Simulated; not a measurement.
Entries from a set of simulations; values are calculated unless marked as measured.

### Lattice dynamics of SiO2 (P3_221)

It takes space group P3_221 (No. 154, trigonal). The conventional cell has a = 5.022 Å, b = 5.022 Å, c = 5.510 Å, α = 90.00°, β = 90.00°, γ = 120.00°. Nearest to Si lie 4 O at 1.63 Å. Nearest to O lie 2 Si at 1.63 Å. Farther neighbours and most contacts between anions are not listed.

```
Si O
1.0
     5.02155    0.00000    0.00000
    -2.51077    4.34879    0.00000
     0.00000    0.00000    5.51033
Si O
3 6
Direct
  0.47662 0.00000 0.66667
  0.00000 0.47662 0.33333
  0.52338 0.52338 0.00000
  0.41447 0.25561 0.79469
  0.74439 0.15886 0.46135
  0.84114 0.58553 0.12802
  0.25561 0.41447 0.20531
  0.15886 0.74439 0.53865
  0.58553 0.84114 0.87198
```

| Item | Value |
| --- | --- |
| method | DFT PBE, scalar-relativistic, plane waves, PAW; PAW set soft_1 |
| program | unnamed code |
| settings of one run | cutoff 420 eV, 6×6×4 k-mesh, fixed occupations, PAW set soft 1 |
| cost | 3 runs, 71 s in all on 8 threads of Arm Neoverse V1, shared host (the runs of this entry) |
| notes | With the macroscopic field of the longitudinal modes the top of the zone-centre spectrum lies at 1202 cm⁻¹, against 1132 cm⁻¹ without it. These are harmonic frequencies at zero temperature: anharmonic shifts, linewidths and thermal expansion are left out. |
| space group after relaxation (within 0.01 Å) | P3_221 |
| volume per atom | 13.4 Å³ |
| gap on the k-mesh | 5.68 eV |
| highest optical mode at the zone centre (no LO-TO term) | 1132 cm⁻¹ |
| top of the zone-centre spectrum with the field | 1202 cm⁻¹ |
| lowest optical zone-centre mode | 114 cm⁻¹ |
| mean high-frequency dielectric constant | 2.44 |
| mean static dielectric constant | 4.64 |
| largest Born charge (third of the trace) | 3.40 e |
| imaginary modes at Γ (the only wavevector solved) | none |

The structure is stable against zone-centre distortions, since no mode there is imaginary; other wavevectors were not solved, so zone-boundary instabilities are untested. Without the field, the optical modes at Γ span 114 to 1132 cm⁻¹.

[Logs are printed without paths, hosts, clocks, repeated set-up lines and the standing remarks that a program may print on its own settings, such as how far it seeks lower states.]

[Hosts, paths, dates, database ids (printed as entryN), source tags and the programs' standing remarks are cut or masked in the printed files.]
